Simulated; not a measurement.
## PbF4 (model structure): what the settings do to the optical spectrum

How far do the settings move the optical read-outs of PbF4 (model structure)? The cell was made here by substitution or stacking, whether or not such a phase is known.

Program: an electronic-structure code. Level of theory: DFT, PBE, plane-wave PAW, default files, scalar-relativistic, independent-particle optical response without local fields. Results are calculated unless marked as measured.

### 1. The structure

The cell holds 5 atoms: 1 Pb and 4 F. Cell: a = 4.120 Å, b = 5.826 Å, c = 31.447 Å, α = 90.0°, β = 90.0°, γ = 45.0°. All Sn replaced by Pb in a single layer of SnF4. Vacuum lies along c. The height across the vacuum is the one that the program set for its solve, not the one typed.

### 2. Relaxation

Spectra hang on bond lengths, so the cell is first brought to its minimum.

This step: DFT, PBE, plane-wave PAW, default files, scalar-relativistic, relaxation.

input.yaml reads:

```yaml
crystal:
  lattice:
    - [4.11952316, 0.0, 0.0]
    - [4.11952316, 4.11952316, 0.0]
    - [0.0, 0.0, 19.75882]
  atoms:
    - { symbol: Pb, position: [0.0, 0.0, 0.5] }
    - { symbol: F, position: [0.5, 0.5, 0.5] }
    - { symbol: F, position: [0.5, 0.0, 0.5] }
    - { symbol: F, position: [0.0, 0.0, 0.59675033] }
    - { symbol: F, position: [0.0, 0.0, 0.40324967] }
  periodic: [true, true, false]
kpoints:
  mp_grid: { grid: [9, 9, 1] }
scf:
  occupations: { method: fermi_dirac, width: 0.05 }
hamiltonian:
  xc: pbe
  pseudopotentials: { kind: paw }
output:
  forces: true
  stress: true
relax:
  f_tol: 0.02
  max_steps: 50
  cell: {}
```

Command:

```sh
$ dft run input.yaml --threads 4 --pin off --max-ram 8192MiB --backend cpu --events-out ev --progress --plain --runs-dir out
```

Numbers of over 12 decimals in the logs are rounded to 6 here.

The log of the run:

```text
[...]
cell:  # Å, volume = 604.7466 Å³
    - [4.385300, 0, 0.0]
    - [4.385300, 4.385300, 0.0]
    - [0.0, 0.0, 31.446689]
  atoms:
    - { symbol: Pb, position: [0, 0, 0.314164] }
    - { symbol: F, position: [0.500000, 0.500000, 0.314164] }
    - { symbol: F, position: [0.500000, 0, 0.314164] }
    - { symbol: F, position: [0, 0, 0.377122] }
    - { symbol: F, position: [0, 0, 0.251206] }
[key lines of the parts left out:]
SCF converged after 8 iterations
Free energy (F): -15137.866140 eV
Fermi energy:    -9.124147 eV
P = ½ c Tr σ = 0.0401 N/m
```

Run time: 23 s. Hardware: 4 threads of Intel Xeon Platinum 8488C (Sapphire Rapids), shared host; peak memory 1.1 GiB.

With the open boundary the program solves in a cell lengthened to 31.4 Å along the normal; volumes below are of that cell.

Relaxation path:

```tsv
step	energy less that of the first step (eV)	largest force component (eV/Å)	volume (Å³)
1	0.0000	1.9058	533.67
2	-0.5051	0.1369	578.54
3	-0.5211	0.0165	590.53
4	-0.5205	0.0007	593.03
5*	-0.5985	0.0044	593.03
6	-0.6031	0.0062	601.98
7	-0.6016	0.0217	605.14
8	-0.6019	0.0006	604.75
9*	-0.6093	0.0015	604.75
```

Relaxation steps marked * repeat the geometry before them on a plane-wave basis chosen anew for their cell, so energy and pressure can jump there.

The run keeps the 16 symmetry operations that it works with, so distortions that break them were not tested.

```tsv
cell as run	before	after	change
a (Å)	4.120	4.385	+6.5 %
b (Å)	5.826	6.202	+6.5 %
```

The atoms that moved most (Å, along periodic axes as changes of fractional coordinates times the final cell, across vacuum about the mean position):

```tsv
atom	dx	dy	dz	length
F5	0.000	0.000	-0.068	0.068
F4	0.000	0.000	0.068	0.068
```

The relaxed structure:

```xyz
5
Lattice="4.3853 0.0000 0.0000 4.3853 4.3853 0.0000 0.0000 0.0000 31.4467" Properties=species:S:1:pos:R:3
Pb    0.0000    0.0000    9.8794
F     4.3853    2.1926    9.8794
F     2.1926    0.0000    9.8794
F     0.0000    0.0000   11.8592
F     0.0000    0.0000    7.8996
```

The relaxation ends with a largest force component of 0.0015 eV/Å.

### 3. Spectrum

With the density converged, the vertical transitions are summed over the zone.

This step: DFT, PBE, plane-wave PAW, default files, scalar-relativistic, independent-particle optical response without local fields.

input.yaml reads:

```yaml
crystal:
  lattice:
    - [4.3852995065, 0.0, 0.0]
    - [4.3852995065, 4.3852995065, 0.0]
    - [0.0, 0.0, 18.96]
  atoms:
    - { symbol: Pb, position: [0.0, 0.0, 0.5] }
    - { symbol: F, position: [0.5, 0.5, 0.5] }
    - { symbol: F, position: [0.5, 0.0, 0.5] }
    - { symbol: F, position: [0.0, 0.0, 0.6044207312] }
    - { symbol: F, position: [0.0, 0.0, 0.3955792688] }
kpoints:
  mp_grid: { grid: [9, 9, 1] }
scf:
  occupations: { method: fixed }
hamiltonian:
  xc: pbe
  pseudopotentials: { kind: paw }
output:
  optics:
    e_range: [0, 15]
    de: 0.05
    sigma: 0.15
    nscf_kmesh: { grid: [12, 12, 1] }
    bands: { spectra_wanted_up_to: 15 }
```

The log of the run:

```text
[...]
Crystal: 5 atoms, lattice volume = 364.617 Å³
Basis set: ecut = 420 eV, 7215 PW (Γ)
Bands: 26, of which v1, the nominal top of the filled ones, is band 21 counted from 1 (20 counted from 0)
[...]
k-points: 15 of 81
[...]
SCF 1 converged in 9 iterations: F = -15137.866480 eV  dr2 = 3.03e-12
[...]
SCF converged after 9 iterations
Free energy (F): -15137.866480 eV
[...]
Fermi energy:    -8.029708 eV
[...]
(head of the table of spectra)
# eps_inf(xx yy zz) = 1.436692 1.436692 1.599467
# eps_inf_bands = all
# eps_inf_summed_bands(xx yy zz) = 1.371200 1.371200 1.533584
# eps_inf_completed(xx yy zz) = 1.436692 1.436692 1.599467
# k_sum = mesh_cells
# eps2_relative_error = 0.0007
# eps_inf_relative_error = 0.0047
# f_sum_n_eff(xx yy zz) = 11.481231 11.481231 11.465863 of n_electrons = 42.000000
# f_sum_n_eff_momentum_only(xx yy zz) = 9.204675 9.204675 9.807339
# n_bands = 59
# n_bands_set_by = photon_energy
# valid_up_to_ev = 20.012054
# evaluated_top_ev = 42.750000
# all_electron_strengths = true
# band_completion = completed
# lanczos_steps = 10
# wanted_up_to_ev = 15.000000
# change_inside_cells = 0.0007 (estimated)
```

It took 18 s on 4 threads; peak memory 1.3 GiB; 69 s of CPU time.

This step gave:

| Property | Result |
| --- | --- |
| static polarisability along x | 0.6589 Å |
| onset (0.5 % absorbance, or the direct gap if higher) | 3.030 eV |
| strongest absorbance peak | 9.127 eV |
| peak absorbance | 5.790 % |
| least direct gap on the mesh | 2.757 eV |
| bands summed | 59 |
| spectra valid up to | 20.01 eV |
| program's estimate of the k-sum error in Im epsilon | 0.07 % |
| electrons in the f-sum | 11.48 |

The absorbance of the free sheet, E ∥ x or y has structure finer than the step of the table below, so its rows give means over 0.5 eV, whole bins alone (the curve runs from 0 to 15 eV). Peaks (eV: height): 4.25: 2.38, 4.95: 2.93, 6.15: 4.54, 9.15: 5.75, 9.85: 4.59, 12.05: 3.31, 14.40: 3.53.

Absorbance of the free sheet, E ∥ x or y against photon energy; means over each step:

```tsv
photon energy (eV)	absorbance of the free sheet, E ∥ x or y (%)
2.0	0
2.5	0.00698
3.0	0.400
3.5	1.03
4.0	1.92
4.5	1.86
5.0	2.24
5.5	0.558
6.0	2.89
6.5	2.16
7.0	0.965
7.5	0.239
8.0	0.0263
8.5	0.0586
9.0	3.64
9.5	4.10
10.0	4.19
10.5	3.70
11.0	2.55
11.5	2.43
12.0	3.12
12.5	2.44
13.0	2.54
13.5	2.30
14.0	2.08
14.5	3.32
```

### 4. Coarser mesh, 6×6×1

The spectrum is a sum over the zone, so the mesh is the first thing to converge.

input.yaml, as its differences from that of step 3:

```diff
@@ -23,3 +23,3 @@
     sigma: 0.15
-    nscf_kmesh: { grid: [12, 12, 1] }
+    nscf_kmesh: { grid: [6, 6, 1] }
     bands: { spectra_wanted_up_to: 15 }
```

The log of the run:

```text
[...]
Crystal: 5 atoms, lattice volume = 364.617 Å³
Basis set: ecut = 420 eV, 7215 PW (Γ)
Bands: 26, of which v1, the nominal top of the filled ones, is band 21 counted from 1 (20 counted from 0)
[...]
k-points: 15 of 81
[...]
SCF 1 converged in 9 iterations: F = -15137.866480 eV  dr2 = 3.03e-12
[...]
SCF converged after 9 iterations
Free energy (F): -15137.866480 eV
[...]
Fermi energy:    -8.029708 eV
[...]
(head of the table of spectra)
# eps_inf(xx yy zz) = 1.436879 1.436879 1.599372
# eps_inf_bands = all
# eps_inf_summed_bands(xx yy zz) = 1.371129 1.371129 1.533498
# eps_inf_completed(xx yy zz) = 1.436879 1.436879 1.599372
# k_sum = mesh_cells
# eps2_relative_error = 0.0014
# eps_inf_relative_error = 0.0060
# f_sum_n_eff(xx yy zz) = 11.494813 11.494813 11.473106 of n_electrons = 42.000000
# f_sum_n_eff_momentum_only(xx yy zz) = 9.209326 9.209326 9.810634
# n_bands = 59
# n_bands_set_by = photon_energy
# valid_up_to_ev = 20.013784
# evaluated_top_ev = 42.800000
# all_electron_strengths = true
# band_completion = completed
# lanczos_steps = 10
# wanted_up_to_ev = 15.000000
# change_inside_cells = 0.0016 (estimated)
```

The job ended after 8.5 s (4 threads; peak memory 1.2 GiB).

This step gave:

| Property | Result |
| --- | --- |
| static polarisability along x | 0.6592 Å |
| onset (0.5 % absorbance, or the direct gap if higher) | 3.031 eV |
| strongest absorbance peak | 9.128 eV |
| peak absorbance | 5.779 % |
| program's estimate of the k-sum error in Im epsilon | 0.14 % |
| electrons in the f-sum | 11.49 |

The absorbance of the free sheet has structure finer than the step of the table below, so its rows give means over 0.5 eV, whole bins alone (the curve runs from 0 to 15 eV). Peaks (eV: height): base run 4.25: 2.38, 4.95: 2.93, 6.15: 4.54, 9.15: 5.75, 9.85: 4.59, 12.05: 3.31, 14.40: 3.53; coarser mesh, 6×6×1 4.25: 2.37, 4.95: 2.93, 6.15: 4.54, 9.15: 5.74, 9.85: 4.58, 12.05: 3.31, 14.40: 3.53.

The runs together. The absorbance of the free sheet by photon energy; means over each step:

```tsv
photon energy (eV)	base run (%)	coarser mesh, 6×6×1 (%)
2.0	0	0
2.5	0.00698	0.00699
3.0	0.400	0.400
3.5	1.03	1.03
4.0	1.92	1.92
4.5	1.86	1.86
5.0	2.24	2.24
5.5	0.558	0.557
6.0	2.89	2.89
6.5	2.16	2.16
7.0	0.965	0.963
7.5	0.239	0.239
8.0	0.0263	0.0263
8.5	0.0586	0.0585
9.0	3.64	3.64
9.5	4.10	4.11
10.0	4.19	4.18
10.5	3.70	3.71
11.0	2.55	2.55
11.5	2.43	2.43
12.0	3.12	3.12
12.5	2.44	2.44
13.0	2.54	2.54
13.5	2.30	2.31
14.0	2.08	2.08
14.5	3.32	3.32
```

The static polarisability stays at 0.659 Å, the least direct gap stays at 2.76 eV, the onset stays at 3.03 eV and the strongest peak stays at 9.13 eV, in 48 % of the base run's time.

### 5. Functional LDA

The cell stays as it is, so only the potential changes with the functional.

This step: DFT, LDA, plane-wave PAW, default files, scalar-relativistic, independent-particle optical response without local fields.

input.yaml, as its differences from that of step 4:

```diff
@@ -16,3 +16,3 @@
 hamiltonian:
-  xc: pbe
+  xc: lda
   pseudopotentials: { kind: paw }
@@ -23,3 +23,3 @@
     sigma: 0.15
-    nscf_kmesh: { grid: [6, 6, 1] }
+    nscf_kmesh: { grid: [12, 12, 1] }
     bands: { spectra_wanted_up_to: 15 }
```

The log of the run:

```text
[...]
Crystal: 5 atoms, lattice volume = 364.617 Å³
Basis set: ecut = 420 eV, 7215 PW (Γ)
Bands: 26, of which v1, the nominal top of the filled ones, is band 21 counted from 1 (20 counted from 0)
[...]
k-points: 15 of 81
[...]
SCF 1 converged in 10 iterations: F = -14774.678995 eV  dr2 = 3.18e-13
[...]
SCF converged after 10 iterations
Free energy (F): -14774.678995 eV
[...]
Fermi energy:    -8.324501 eV
[...]
(head of the table of spectra)
# eps_inf(xx yy zz) = 1.456558 1.456558 1.619249
# eps_inf_bands = all
# eps_inf_summed_bands(xx yy zz) = 1.392652 1.392652 1.554475
# eps_inf_completed(xx yy zz) = 1.456558 1.456558 1.619249
# k_sum = mesh_cells
# eps2_relative_error = 0.0008
# eps_inf_relative_error = 0.0045
# f_sum_n_eff(xx yy zz) = 11.960383 11.960383 11.878440 of n_electrons = 42.000000
# f_sum_n_eff_momentum_only(xx yy zz) = 9.611627 9.611627 10.166674
# n_bands = 59
# n_bands_set_by = photon_energy
# valid_up_to_ev = 19.802949
# evaluated_top_ev = 42.500000
# all_electron_strengths = true
# band_completion = completed
# lanczos_steps = 10
# wanted_up_to_ev = 15.000000
# change_inside_cells = 0.0007 (estimated)
```

The job ended after 18 s (4 threads; peak memory 1.3 GiB; 69 s of CPU time).

This step gave:

* static polarisability along x: 0.6888 Å
* onset (0.5 % absorbance, or the direct gap if higher): 2.897 eV
* strongest absorbance peak: 8.927 eV
* peak absorbance: 6.061 %
* least direct gap on the mesh: 2.628 eV
* spectra valid up to: 19.80 eV
* program's estimate of the k-sum error in Im epsilon: 0.08 %
* electrons in the f-sum: 11.96

The absorbance of the free sheet has structure finer than the step of the table below, so its rows give means over 0.5 eV, whole bins alone (the curve runs from 0 to 15 eV). Peaks (eV: height): base run 4.25: 2.38, 4.95: 2.93, 6.15: 4.54, 9.15: 5.75, 9.85: 4.59, 12.05: 3.31, 14.40: 3.53; functional LDA 6.05: 4.42, 8.95: 6.02, 9.85: 4.43, 10.55: 4.92, 11.70: 3.08, 13.05: 3.01, 14.55: 3.71.

The runs together. The absorbance of the free sheet by photon energy; means over each step:

```tsv
photon energy (eV)	base run (%)	functional LDA (%)
2.0	0	0
2.5	0.00698	0.0463
3.0	0.400	0.512
3.5	1.03	1.28
4.0	1.92	2.07
4.5	1.86	1.71
5.0	2.24	2.15
5.5	0.558	0.502
6.0	2.89	3.29
6.5	2.16	1.83
7.0	0.965	0.876
7.5	0.239	0.187
8.0	0.0263	0.0239
8.5	0.0586	0.718
9.0	3.64	4.83
9.5	4.10	3.77
10.0	4.19	4.08
10.5	3.70	4.34
11.0	2.55	1.95
11.5	2.43	2.32
12.0	3.12	2.65
12.5	2.44	2.16
13.0	2.54	2.79
13.5	2.30	2.44
14.0	2.08	2.34
14.5	3.32	3.16
```

The static polarisability goes from 0.659 to 0.689 Å, the least direct gap goes from 2.76 to 2.63 eV, the onset goes from 3.03 to 2.90 eV and the strongest peak goes from 9.13 to 8.93 eV, at about the same cost.

### 6. A changed input

In this try the input is made faulty on purpose, to show what that does.

This step: DFT, PBE, plane-wave PAW, default files, scalar-relativistic, independent-particle optical response without local fields.

input.yaml, the sections that differ from step 5:

```yaml
scf:
  occupations: { method: fixed }
  max_iter: 60
hamiltonian:
  xc: pbe
  pseudopotentials: { kind: paw }
output:
  optics:
    e_range: [0, 15]
    de: 0.05
    sigma: 0.02
    nscf_kmesh: { grid: [4, 4, 1] }
    bands: { spectra_wanted_up_to: 15 }
    kdotp_interpolation: "off"
# crystal, kpoints: as in step 5
```

The log of the run:

```text
[...]
Crystal: 5 atoms, lattice volume = 364.617 Å³
Basis set: ecut = 420 eV, 7215 PW (Γ)
Bands: 26, of which v1, the nominal top of the filled ones, is band 21 counted from 1 (20 counted from 0)
Symmetry: 16 space group operations
[...]
k-points: 15 of 81
[...]
SCF iter   1: F=—  HF=-15137.863843 eV  |F-HF|=—  |Δ(HF+E_count)|=         —  Δρ=2.34e-3  dr2=1.11e-2  ethr=1.77e-3  ⟨swp⟩=5.3  Hψ=1728  notcnv=0  defer=37
[...]
SCF iter   9: F=-15137.866480 eV  HF=-15137.866480 eV  |F-HF|=1.09e-11  |Δ(HF+E_count)|=  5.24e-10  Δρ=4.48e-8  dr2=3.03e-12  ethr=1.00e-12  ⟨swp⟩=12.5  Hψ=1963  notcnv=0
SCF 1 converged in 9 iterations: F = -15137.866480 eV  dr2 = 3.03e-12
[...]
NSCF: frozen V_eff on 6 k-points
[...]
WARN: output.optics: on 2 of the rows wanted, those up to 15.000 eV, the energy-loss function is not bounded in the bands left out, and is left empty along some axis. In full: what the bands over the 57 summed would add to eps1, eps2 and the energy-loss function is held between a lower and an upper bound (15 Lanczos steps). eps1, eps2 and their loss function (loss_summed_bands) are given on every row as the summed ba [...]
SCF converged after 9 iterations
Free energy (F): -15137.866480 eV
[...]
Internal energy: -15137.866480 eV  (E = F + TS)
E sigma→0 (E₀):  -15137.866480 eV
Fermi energy:    -8.029708 eV
[...]
--- Band table (eV; the first three rows and the last of 15) ---
  k-point 0: bands = [... 17 lower, -8.3094, -8.3094, -8.1937, -8.1937, -5.4367, 1.2904, 1.4352, 2.5478, ... 1 higher]
  k-point 1: bands = [... 17 lower, -8.3204, -8.3099, -8.1927, -8.1720, -5.3443, 1.3747, 1.5047, 2.6046, ... 1 higher]
  k-point 2: bands = [... 17 lower, -8.3484, -8.3118, -8.1903, -8.1214, -5.0555, 1.5820, 1.6234, 2.5710, ... 1 higher]
  k-point 14: bands = [... 17 lower, -8.4646, -8.2989, -8.0310, -8.0297, -2.9663, 0.6757, 0.7003, 2.9516, ... 1 higher]
```

It took 5 s on 4 threads; peak memory 0.8 GiB; 18 s of CPU time.

The run finished. A setting was moved off its sound value on purpose, so it serves as a test and not as the result.

The fault put into the input: a coarse mesh summed at its points with narrow lines (output.optics.kdotp_interpolation = "off", output.optics.nscf_kmesh.grid = [4, 4, 1] and output.optics.sigma = 0.02).

The cure is to go back to the base run's input.

The static polarisability stays at 0.659 Å and the least direct gap stays at 2.76 eV, in 28 % of the base run's time. The lines are 0.02 eV wide here and 0.15 eV there, which moves peaks by itself.

The absorbance of the free sheet has structure finer than the step of the table below, so its rows give means over 0.25 eV, whole bins alone (the curve runs from 0 to 15 eV). Peaks (eV: height): sound run 4.250: 2.38, 4.950: 2.93, 6.150: 4.54, 9.150: 5.75, 9.850: 4.59, 12.050: 3.31, 14.400: 3.53; this run 5.950: 17.5, 6.400: 19.2, 9.050: 28.5, 9.600: 19.8, 12.150: 16.3, 12.600: 11.9, 14.400: 14.8.

The runs together. The absorbance of the free sheet by photon energy; means over each step:

```tsv
photon energy (eV)	sound run (%)	this run (%)
2.25	0	0
2.50	9.5e-4	0
2.75	0.0936	0.117
3.00	0.447	0.0888
3.25	0.576	0.803
3.50	1.03	1.45
3.75	1.54	1.12
4.00	1.90	2.64
4.25	2.30	1.36
4.50	1.81	1.59
4.75	1.83	2.04
5.00	2.62	2.85
5.25	1.26	0.0408
5.50	0.489	0
5.75	0.556	0.117
6.00	3.22	3.99
6.25	3.75	2.08
6.50	2.00	4.37
6.75	1.31	0.410
7.00	0.954	0
7.25	0.658	0.410
7.50	0.182	1.23
7.75	0.0317	0
8.00	0.0263	0
8.25	0.0227	0.0827
8.50	0.0246	0
8.75	0.575	1.22
9.00	4.08	7.42
9.25	4.87	0.874
9.50	3.87	3.68
9.75	4.45	2.45
10.00	4.25	2.31
10.25	3.72	2.11
10.50	3.85	5.20
10.75	3.33	4.25
11.00	2.62	2.66
11.25	1.74	1.43
11.50	2.58	1.60
11.75	2.79	2.05
12.00	3.22	2.13
12.25	3.08	6.07
12.50	2.34	4.53
12.75	2.23	2.50
13.00	2.63	1.83
13.25	2.46	2.19
13.50	2.19	0.785
13.75	2.37	3.41
14.00	1.80	0.950
14.25	2.89	3.97
14.50	3.40	4.10
14.75	3.01	1.54
```

[end of part 1 of 2]

[Logs are printed without paths, hosts, clocks, repeated set-up lines and the standing remarks that a program may print on its own settings, such as how far it seeks lower states.]

[Hosts, paths, dates, database ids (printed as entryN), source tags and the programs' standing remarks are cut or masked in the printed files.]
